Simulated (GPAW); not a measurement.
Computed Mg K edges (GPAW, LDA, full core hole (charged cell), supercells with 7.3 to 7.3 Å between holes, Gaussian full width 0.9 eV up to 4 eV, rising linearly to 3.5 eV at 25 eV) of these absorbers are given in random order:
A. MgSe (F-43m): 4 Se at 2.57 Å (tetrahedral, site symmetry -43m)
B. MgSe (P6_3mc): 4 Se at 2.57 Å (tetrahedral, site symmetry 3m)

Energy from 1295.6 eV of photon energy (total-energy differences plus the lowest empty eigenvalue of the charged cell, less 12.9 eV, the free-atom term for the hole's spin); mean of 1 over the first 20 eV. In the free atom LDA prices this hole about 6 eV below PBE, which is itself good to a few eV.

| E (eV) | spectrum 1 | spectrum 2 |
| --- | --- | --- |
| -2.0 | 0.00 | 0.00 |
| -1.0 | 0.00 | 0.00 |
| 0.0 | 0.00 | 0.00 |
| 1.0 | 0.27 | 0.17 |
| 2.0 | 1.82 | 2.08 |
| 3.0 | 1.69 | 1.81 |
| 4.0 | 2.28 | 1.87 |
| 5.0 | 1.78 | 1.72 |
| 6.0 | 0.81 | 1.05 |
| 7.0 | 0.95 | 1.01 |
| 8.0 | 1.00 | 0.93 |
| 9.0 | 0.73 | 0.84 |
| 10.0 | 0.88 | 0.90 |
| 11.0 | 1.06 | 1.02 |
| 12.0 | 1.03 | 0.90 |
| 13.0 | 0.78 | 0.74 |
| 14.0 | 0.63 | 0.72 |
| 15.0 | 0.67 | 0.79 |
| 16.0 | 0.80 | 0.82 |
| 17.0 | 0.87 | 0.78 |
| 18.0 | 0.82 | 0.74 |
| 19.0 | 0.74 | 0.70 |
| 20.0 | 0.66 | 0.68 |
| 21.0 | 0.61 | 0.67 |
| 22.0 | 0.62 | 0.65 |
| 23.0 | 0.62 | 0.61 |
| 24.0 | 0.60 | 0.58 |
| 25.0 | 0.56 | 0.56 |
| 26.0 | 0.55 | 0.58 |
| 27.0 | 0.57 | 0.60 |
| 28.0 | 0.62 | 0.63 |
| 29.0 | 0.66 | 0.63 |
| 30.0 | 0.68 | 0.63 |
| 31.0 | 0.67 | 0.63 |
| 32.0 | 0.62 | 0.64 |

Which spectrum belongs to which crystal?

Spectrum 1 is A (rising edge 1297.0 eV, maxima 2.4 eV (2.28) and 4.4 eV (2.67) above its zero). Spectrum 2 is B (rising edge 1297.0 eV, maxima 2.3 eV (2.48) and 4.5 eV (2.01) above its zero). After the best relative shift (up to 4 eV allowed) the shapes differ by 14 % r.m.s. (of the curve's own r.m.s. level). Between 0 and 20 eV on the axis shown, they part most near 4.4 eV, where MgSe (F-43m) is higher by 0.7. The rising edges coincide within 0.3 eV. The computed edges of the forms differ. How much of a difference is left by the finite cells wasn't tested for these crystals.

 Lifetime broadening is put in by hand, and intensities beyond about 20 eV depend on it. Meshes are coarse enough for small ripples in MgSe (F-43m) and MgSe (P6_3mc). The structures are entries of the Materials Project (computed), used as given.

Measured cost of this study's runs, whether or not they are used above (GPAW, LDA, MgSe, cutoff 430 eV), all on 4 MPI ranks of Arm Neoverse V2, shared host:

| run | atoms | k-mesh | spectrum's k-mesh | empty bands | core hole | wall time |
| --- | --- | --- | --- | --- | --- | --- |
| SCF | 4 | 7×7×4 | – | – | – | 24 s |
| SCF | 12 | 3×3×3 | – | – | – | 44 s |
| core-level spectrum | 12 | 3×3×3 | 4×4×4 | 190 | FCH | 8 min |
| SCF | 2 | 7×7×7 | – | – | – | 3.5 s |
| SCF | 12 | 2×2×2 | – | – | – | 22 s |
| core-level spectrum | 12 | 2×2×2 | 3×2×3 | 189 | FCH | 2.6 min |

[Hosts, paths, dates, database ids (printed as entryN), source tags and the programs' standing remarks are cut or masked in the printed files.]
